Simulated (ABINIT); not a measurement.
An input for ABINIT 10.8.3 (CsBH4 (F-43m)):

```
acell 3*1.0 Angstrom
rprim 
  0.000000000000 3.665985860000 3.665985860000
  3.665985860000 0.000000000000 3.665985860000
  3.665985860000 3.665985860000 0.000000000000
ntypat 3
znucl 55 5 1
natom 6
typat 1 2 3 3 3 3
xred 
  0.000000000000 0.000000000000 0.000000000000
  0.500000000000 0.500000000000 0.500000000000
  0.596621622500 0.596621622500 0.596621622500
  0.210135132500 0.596621622500 0.596621622500
  0.596621622500 0.596621622500 0.210135132500
  0.596621622500 0.210135132500 0.596621622500
pp_dirpath "pseudos"
pseudos "Cs.upf, B.upf, H.upf"
ecut 34
nspinor 2
iscf -2
irdden 1
kptopt 0
nkpt 26
kpt 
  0.00000000 0.00000000 0.00000000
  -0.12500000 -0.12500000 0.00000000
  -0.25000000 -0.25000000 0.00000000
  -0.37500000 -0.37500000 0.00000000
  -0.50000000 -0.50000000 0.00000000
  -0.46875000 -0.46875000 0.06250000
  -0.43750000 -0.43750000 0.12500000
  -0.40625000 -0.40625000 0.18750000
  -0.37500000 -0.37500000 0.25000000
  -0.37500000 0.00000000 0.37500000
  -0.28125000 0.00000000 0.28125000
  -0.18750000 0.00000000 0.18750000
  -0.09375000 0.00000000 0.09375000
  0.00000000 0.00000000 0.00000000
  0.00000000 0.00000000 0.12500000
  0.00000000 0.00000000 0.25000000
  0.00000000 0.00000000 0.37500000
  -0.00000000 0.00000000 0.50000000
  -0.12500000 -0.06250000 0.43750000
  -0.25000000 -0.12500000 0.37500000
  -0.37500000 -0.18750000 0.31250000
  -0.50000000 -0.25000000 0.25000000
  -0.50000000 -0.31250000 0.18750000
  -0.50000000 -0.37500000 0.12500000
  -0.50000000 -0.43750000 0.06250000
  -0.50000000 -0.50000000 0.00000000
istwfk *1
nband 32
nbdbuf 6
tolwfr 1e-08
nstep 40
prtwf 0
prtvol 0
indata_prefix "in"
outdata_prefix "out"
tmpdata_prefix "tmp"
```

```sh
OMP_NUM_THREADS=1 mpirun -n 4 abinit run.abi > log
```

Q: Estimate wall time and host memory on 4 MPI ranks of Arm Neoverse V2, shared host.

It took 1.8 min; on shared hardware allow 55 s to 3.6 min. Peak host memory was 0.5 GiB.

[Paths, hosts, dates, memory and timing lines, banners, echoed tables and standing remarks are left out of the program output.]

[Logs are printed without paths, hosts, clocks, repeated set-up lines and the standing remarks that a program may print on its own settings, such as how far it seeks lower states.]

[Runs of the session that timed out or met a known fault of the program may be left out.]

[Hosts, paths, dates, database ids (printed as entryN), source tags and the programs' standing remarks are cut or masked in the printed files.]

[G0W0 gaps are taken among the corrected bands and points alone; a level outside them can change the order at an edge.]

[Where the unnamed code stands beside ABINIT at settings called matched, ABINIT's density can come from a denser mesh and the files from another edition; pairs whose starting gaps differed by over 0.03 eV were left out, so agreement reads better than it is.]
